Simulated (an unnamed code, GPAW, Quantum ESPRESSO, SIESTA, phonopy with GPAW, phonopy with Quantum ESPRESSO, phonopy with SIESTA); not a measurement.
**WS2 (P-6m2): modes at Γ in several programs**

Is this structure of WS2 (P-6m2) stable at the zone centre, and do the programs agree?

Calculated with the unnamed code; DFT LDA, scalar-relativistic, plane waves, PAW (first level).

## 1. The starting structure

It takes space group P-6m2 (No. 187, hexagonal). The conventional cell has a = 3.184 Å, b = 3.184 Å, c = 16.951 Å, α = 90.00°, β = 90.00°, γ = 120.00°. Nearest to W lie 6 S at 2.41 Å. Nearest to S lie 3 W at 2.41 Å. Farther neighbours and most contacts between anions are not listed.

## 2. A probe with smearing

A cheap run with smearing and empty bands tells whether the crystal has a gap, which sets the smearing width and the k meshes later on.

Contents of input.yaml:

```yaml
crystal:
  lattice:
    - [3.1835163552, 0.0, 0.0]
    - [-1.5917581776, 2.7570060369, 0.0]
    - [0.0, 0.0, 16.95057789]
  atoms:
    - { symbol: W, position: [0.33333333, 0.66666667, 0.0] }
    - { symbol: S, position: [0.66666667, 0.33333333, 0.90799949] }
    - { symbol: S, position: [0.66666667, 0.33333333, 0.09200051] }
kpoints:
  mp_grid: { grid: [6, 6, 1] }
hamiltonian:
  xc: lda
scf:
  occupations: { method: gaussian, width: 0.1 }
output:
  forces: true
  stress: true
  eigenvalues: true
```

Started as:

```bash
$ dft run input.yaml --threads 2 --pin off --max-ram 5120MiB --backend cpu --events-out ev --progress --plain --runs-dir out
```

Numbers of over 12 decimals in the logs are rounded to 6 here.

What it wrote:

```text
Engine: dft, aarch64-unknown-linux-gnu
Pseudopotentials: kind: paw
Pseudopotential: W, paw, valence charge 14, recommended cutoff 420 eV (normal), W.paw
Pseudopotential: S, paw, valence charge 6, recommended cutoff 420 eV (normal), S.paw
Functional definition: SPW92
  exchange = slater_x
  correlation = pw_c
Crystal: 3 atoms, lattice volume = 148.775 Å³
Basis set: ecut = 420 eV, 2937 PW (Γ)
Bands: 17, of which v1, the nominal top of the filled ones, is band 13 counted from 1 (12 counted from 0)
Symmetry: 12 space group operations
Space group: P-6m2 (ITA 187), of the structure as read, at distance tolerance 5.3e-5 Å
k-points: 7 of 36 (time reversal used)
Non-local potential: W, projectors of the file, l = 0: 3, l = 1: 2, l = 2: 2, l = 3: 1
Non-local potential: S, projectors of the file, l = 0: 2, l = 1: 2, l = 2: 2
PAW form: soft (Blöchl's): semilocal exchange-correlation on the pseudo side does not see the compensation charge
[...]
E_core_change = 0.589548  (= ΣΔE_core)
  E_smearing   = -0.000000  (= −TS)
  E_closure    = -0.000000  (closes the sum)
  Σ components = -11871.538524   (vs F -11871.538524, Δ=0.00e0)
--- Forces (eV/Å), atoms counted from 1 ---
  atom   1  W      0.00000000    -0.00000000     0.00000000
  atom   2  S      0.00000000     0.00000000     0.39852907
  atom   3  S     -0.00000000     0.00000000    -0.39852907
  max |Σ_I F_I| component: 1.11e-16 eV/Å
--- Stress (GPa, compression-positive) ---
       -2.435182       0.000000       0.000000
        0.000000      -2.435182       0.000000
        0.000000       0.000000      -1.338994
  P = ⅓ Tr σ = -2.0698 GPa (-20.698 kbar)
--- Band table (eV; the first three rows and the last of 7) ---
  k-point 0: bands = [... 9 lower, -2.0103, -1.6036, -1.6036, 0.0256, 2.9214, 2.9214, 3.1240, 3.1240]
  k-point 1: bands = [... 9 lower, -2.4226, -2.2007, -1.2960, -0.3021, 2.4195, 2.7851, 2.8061, 3.6337]
  k-point 2: bands = [... 9 lower, -3.0520, -1.7919, -1.5705, -1.1534, 2.5865, 2.6263, 3.6378, 4.5280]
  k-point 6: bands = [... 9 lower, -3.7879, -3.1602, -2.2454, 0.0207, 1.7938, 3.3663, 4.0874, 5.5452]
[key lines of the parts left out:]
SCF converged after 7 iterations
Free energy (F): -11871.538524 eV
Fermi energy:    0.909455 eV
```

It took 0.86 s on 2 threads of Arm Neoverse V2, shared host; peak memory 0.3 GiB.

Numbers from this step:

```
pressure          : -2.070 GPa
gap on the k-mesh : 1.768 eV
volume per atom   : 49.59 Å³
```

A gap of 1.8 eV opens on this mesh, so the crystal is taken as an insulator; the start stands at -2.1 GPa.

## 3. Relaxation

Harmonic phonons need atoms free of forces, and the cell at zero pressure is wanted, so the reference level first brings cell and atoms to rest.

input.yaml, the sections that differ from step 2:

```yaml
kpoints:
  mp_grid: { grid: [9, 9, 2] }
scf:
  occupations: { method: gaussian, width: 0.02 }
relax:
  adjacent_minimum: "off"
  f_tol: 0.005
  max_steps: 80
  cell: { stress_tol: 0.05 }
# crystal, hamiltonian, output: as in step 2
```

What it wrote:

```text
[...]
Crystal: 3 atoms, lattice volume = 148.775 Å³
Basis set: ecut = 420 eV, 2937 PW (Γ)
Bands: 17, of which v1, the nominal top of the filled ones, is band 13 counted from 1 (12 counted from 0)
Symmetry: 12 space group operations
[...]
k-points: 24 of 162 (time reversal used)
[...]
SCF iter   1: F=—  HF=-11871.560514 eV  |F-HF|=—  |Δ(HF+E_count)|=         —  Δρ=6.62e-3  dr2=1.47e-1  ethr=1.77e-3  ⟨swp⟩=9.6  Hψ=2931  notcnv=0
[...]
SCF iter   7: F=-11871.541227 eV  HF=-11871.541227 eV  |F-HF|=1.16e-8  |Δ(HF+E_count)|=   2.21e-7  Δρ=4.94e-6  dr2=2.91e-8  ethr=3.85e-10  ⟨swp⟩=8.4  Hψ=2333  notcnv=0
SCF 1 converged in 7 iterations: F = -11871.541227 eV  dr2 = 2.91e-8
[...]
relax step   1: F+E_penalty+E_count = -11871.54122740 eV  Δ(F+E_penalty+E_count) = +0.000e0 eV  max|allowed force component| = 4.027e-1 eV/Å  Δτ_max = 0.0000 Å  P = -2.077 GPa  Ω = 148.775 Å³  (7 SCF iters, dr2 threshold 1.00e-7 eV, accepted)
[...]
relax step   2: F+E_penalty+E_count = -11871.56685452 eV  Δ(F+E_penalty+E_count) = -2.563e-2 eV  max|allowed force component| = 8.092e-2 eV/Å  Δτ_max = 0.0195 Å  P = +0.828 GPa  Ω = 139.827 Å³  energy of the carried Pulay correction = +5.088e-4 eV  (7 SCF iters, dr2 threshold 3.00e-7 eV, accepted)
[...]
relax step   4: F+E_penalty+E_count = -11871.58343565 eV  Δ(F+E_penalty+E_count) = -7.505e-5 eV  max|allowed force component| = 1.919e-3 eV/Å  Δτ_max = 0.0002 Å  P = -0.006 GPa  Ω = 143.419 Å³  energy of the carried Pulay correction = +3.008e-4 eV  (5 SCF iters, dr2 threshold 2.56e-8 eV, accepted)
[...]
relax step   5: F+E_penalty+E_count = -11871.58315500 eV  Δ(F+E_penalty+E_count) = +2.807e-4 eV  max|allowed force component| = 1.805e-3 eV/Å  Δτ_max = 0.0000 Å  P = -0.007 GPa  Ω = 143.419 Å³  stress off target by 6.92e-3 GPa  SCF on the basis re-selected at this cell (its energy is not comparable with the rows above)  (6 SCF iters)
basis re-selected at this cell: Δ(F+E_penalty+E_count) = +2.807e-4 eV, ΔP = -0.001 GPa vs the last step (what re-selecting the basis moved, of the pressure what is left beyond the Pulay correction that the steps carried, after the strain that the cell walked since its last selection, with what the two solves' SCF thresholds leave and, on support functions, any second-order correction that the steps lacked; it is no m [...]
SCF converged after 6 iterations
Free energy (F): -11871.583155 eV
[...]
Internal energy: -11871.583155 eV  (E = F + TS)
E sigma→0 (E₀):  -11871.583155 eV
Fermi energy:    1.258329 eV
[...]
--- Forces (eV/Å), atoms counted from 1 ---
  atom   1  W     -0.00000000     0.00000000     0.00000000
  atom   2  S      0.00000000    -0.00000000     0.00180452
  atom   3  S      0.00000000    -0.00000000    -0.00180452
  max |Σ_I F_I| component: 2.54e-17 eV/Å
--- Stress (GPa, compression-positive) ---
       -0.006917       0.000000       0.000000
        0.000000      -0.006917       0.000000
        0.000000       0.000000      -0.006729
  P = ⅓ Tr σ = -0.0069 GPa (-0.069 kbar)
--- Band table (eV; the first three rows and the last of 24) ---
  k-point 0: bands = [... 9 lower, -1.9361, -1.2923, -1.2923, 0.1087, 3.3182, 3.3182, 3.5121, 3.5121]
  k-point 1: bands = [... 9 lower, -1.9361, -1.2923, -1.2923, 0.1087, 3.3182, 3.3182, 3.5121, 3.5121]
  k-point 2: bands = [... 9 lower, -2.3882, -1.6180, -1.0529, 0.0202, 2.9884, 3.1605, 3.3198, 3.7026]
  k-point 23: bands = [... 9 lower, -3.5972, -3.0377, -2.1135, 0.2651, 2.2516, 3.5604, 4.5038, 6.1521]
--- Relaxed structure (4 steps of the walk, 4 accepted, 1 SCFs on fresh bases) ---
  F+E_penalty+E_count = -11871.58315500 eV   max|allowed force component| = 1.805e-3 eV/Å   (the final SCF, on the basis selected at the relaxed cell)
  cell:  # Å, volume = 143.4190 Å³
    - [3.125455, 0.0, 0.0]
    - [-1.562727, 2.706723, 0.0]
    - [0.0, 0.0, 16.953121]
  atoms:
    - { symbol: W, position: [0.333333, 0.666667, 0.0] }
    - { symbol: S, position: [0.666667, 0.333333, 0.907946] }
    - { symbol: S, position: [0.666667, 0.333333, 0.092054] }
```

It took 13 s on 2 threads; peak memory 0.37 GiB.

The steps of the relaxation:

```csv
step,energy less that of the first step (eV),largest force component (eV/Å),pressure (GPa),volume (Å³)
1,0.0000,0.4027,-2.08,148.77
2,-0.0256,0.0809,0.83,139.83
3,-0.0421,0.0145,-0.08,143.62
4,-0.0422,0.0019,-0.01,143.42
5*,-0.0419,0.0018,-0.01,143.42
```

Relaxation steps marked * repeat the geometry before them on a plane-wave basis chosen anew for their cell, so energy and pressure can jump there.

The run keeps the 12 symmetry operations that it works with, so distortions that break them were not tested.

```csv
"conventional cell, symmetrised",before,after,change
a (Å),3.184,3.125,-1.8 %
b (Å),3.184,3.125,-1.8 %
```

The relaxed structure:

```xyz
3
Lattice="3.1255 0.0000 0.0000 -1.5627 2.7067 0.0000 0.0000 0.0000 16.9531" Properties=species:S:1:pos:R:3
W     0.0000    1.8045    0.0000
S     1.5627    0.9022   15.3925
S     1.5627    0.9022    1.5606
```

Worked out from the results:

```yaml
pressure: -0.006854 GPa
gap_on_the_k_mesh: 1.986 eV
volume_per_atom: 47.81 Å³
```

## 4. Tight relaxation

Linear response wants forces and stress near zero, so the relaxation is tightened. Mesh or smearing change with it, which can move the cell a little.

Contents of input.yaml:

```yaml
crystal:
  lattice:
    - [3.1254545632, 0.0, 0.0]
    - [-1.5627272816, 2.7067230501, 0.0]
    - [0.0, 0.0, 16.9531213478]
  atoms:
    - { symbol: W, position: [0.3333333333, 0.6666666667, 0.0] }
    - { symbol: S, position: [0.6666666667, 0.3333333333, 0.9079458994] }
    - { symbol: S, position: [0.6666666667, 0.3333333333, 0.0920541006] }
kpoints:
  mp_grid: { grid: [9, 9, 2] }
hamiltonian:
  xc: lda
scf:
  occupations: { method: fixed }
output:
  forces: true
  stress: true
  eigenvalues: true
relax:
  adjacent_minimum: "off"
  f_tol: 0.001
  max_steps: 60
  cell: { stress_tol: 0.01 }
```

What it wrote:

```text
[...]
Crystal: 3 atoms, lattice volume = 143.419 Å³
Basis set: ecut = 420 eV, 2793 PW (Γ)
Bands: 17, of which v1, the nominal top of the filled ones, is band 13 counted from 1 (12 counted from 0)
Symmetry: 12 space group operations
[...]
k-points: 24 of 162 (time reversal used)
[...]
SCF iter   1: F=—  HF=-11871.605686 eV  |F-HF|=—  |Δ(HF+E_count)|=         —  Δρ=7.05e-3  dr2=1.67e-1  ethr=1.77e-3  ⟨swp⟩=6.4  Hψ=2289  notcnv=0  defer=29
[...]
SCF iter   7: F=-11871.583155 eV  HF=-11871.583155 eV  |F-HF|=2.60e-8  |Δ(HF+E_count)|=   1.83e-7  Δρ=5.59e-6  dr2=4.67e-8  ethr=3.85e-10  ⟨swp⟩=11.2  Hψ=2959  notcnv=0
SCF 1 converged in 7 iterations: F = -11871.583155 eV  dr2 = 4.67e-8
[...]
relax step   1: F+E_penalty+E_count = -11871.58315497 eV  Δ(F+E_penalty+E_count) = +0.000e0 eV  max|allowed force component| = 1.744e-3 eV/Å  Δτ_max = 0.0000 Å  P = -0.007 GPa  Ω = 143.419 Å³  (7 SCF iters, dr2 threshold 1.00e-7 eV, accepted)
[...]
relax step   2: F+E_penalty+E_count = -11871.58315643 eV  Δ(F+E_penalty+E_count) = -1.457e-6 eV  max|allowed force component| = 1.722e-4 eV/Å  Δτ_max = 0.0000 Å  P = +0.002 GPa  Ω = 143.400 Å³  energy of the carried Pulay correction = +1.135e-6 eV  (5 SCF iters, dr2 threshold 1.90e-10 eV, accepted)
[...]
relax step   3: F+E_penalty+E_count = -11871.58315437 eV  Δ(F+E_penalty+E_count) = +2.054e-6 eV  max|allowed force component| = 1.729e-4 eV/Å  Δτ_max = 0.0000 Å  P = +0.002 GPa  Ω = 143.400 Å³  stress off target by 2.24e-3 GPa  SCF on the basis re-selected at this cell (its energy is not comparable with the rows above)  (7 SCF iters)
[...]
SCF converged after 7 iterations
Free energy (F): -11871.583154 eV
[...]
Internal energy: -11871.583154 eV  (E = F + TS)
E sigma→0 (E₀):  -11871.583154 eV
Fermi energy:    0.265917 eV
[...]
--- Forces (eV/Å), atoms counted from 1 ---
  atom   1  W      0.00000000     0.00000000    -0.00000000
  atom   2  S      0.00000000    -0.00000000    -0.00017294
  atom   3  S     -0.00000000    -0.00000000     0.00017294
  max |Σ_I F_I| component: 2.54e-17 eV/Å
--- Stress (GPa, compression-positive) ---
        0.002241      -0.000000      -0.000000
       -0.000000       0.002241       0.000000
       -0.000000       0.000000       0.000170
  P = ⅓ Tr σ = 0.0016 GPa (0.016 kbar)
--- Band table (eV; the first three rows and the last of 24) ---
  k-point 0: bands = [... 9 lower, -1.9357, -1.2913, -1.2913, 0.1091, 3.3196, 3.3196, 3.5136, 3.5136]
  k-point 1: bands = [... 9 lower, -1.9357, -1.2913, -1.2913, 0.1091, 3.3196, 3.3196, 3.5136, 3.5136]
  k-point 2: bands = [... 9 lower, -2.3874, -1.6171, -1.0521, 0.0208, 2.9896, 3.1619, 3.3212, 3.7040]
  k-point 23: bands = [... 9 lower, -3.5966, -3.0372, -2.1129, 0.2659, 2.2530, 3.5613, 4.5053, 6.1542]
--- Relaxed structure (2 steps of the walk, 2 accepted, 1 SCFs on fresh bases) ---
[...]
cell:  # Å, volume = 143.4000 Å³
    - [3.125272, 0.0, 0.0]
    - [-1.562636, 2.706565, 0.0]
    - [0.0, 0.0, 16.952858]
  atoms:
    - { symbol: W, position: [0.333333, 0.666667, 0] }
    - { symbol: S, position: [0.666667, 0.333333, 0.907946] }
    - { symbol: S, position: [0.666667, 0.333333, 0.092054] }
```

Elapsed: 8.3 s, on 2 threads; peak memory 0.35 GiB; 16 s of CPU time.

Little changed from the start: no atom moved by 0.005 Å and no cell edge by 0.1 %.

Worked out from the results:

```yaml
pressure: 0.001551 GPa
gap_on_the_k_mesh: 1.987 eV
volume_per_atom: 47.80 Å³
```

The pressure is down to 0.002 GPa, small enough for phonons.

[end of part 1 of 3]

[Host names and launcher messages were left out of these logs when they were recorded.]

[Logs are printed without paths, hosts, clocks, repeated set-up lines and the standing remarks that a program may print on its own settings, such as how far it seeks lower states.]

[Hosts, paths, dates, database ids (printed as entryN), source tags and the programs' standing remarks are cut or masked in the printed files.]

[This study's Quantum ESPRESSO runs used version 7.5.]
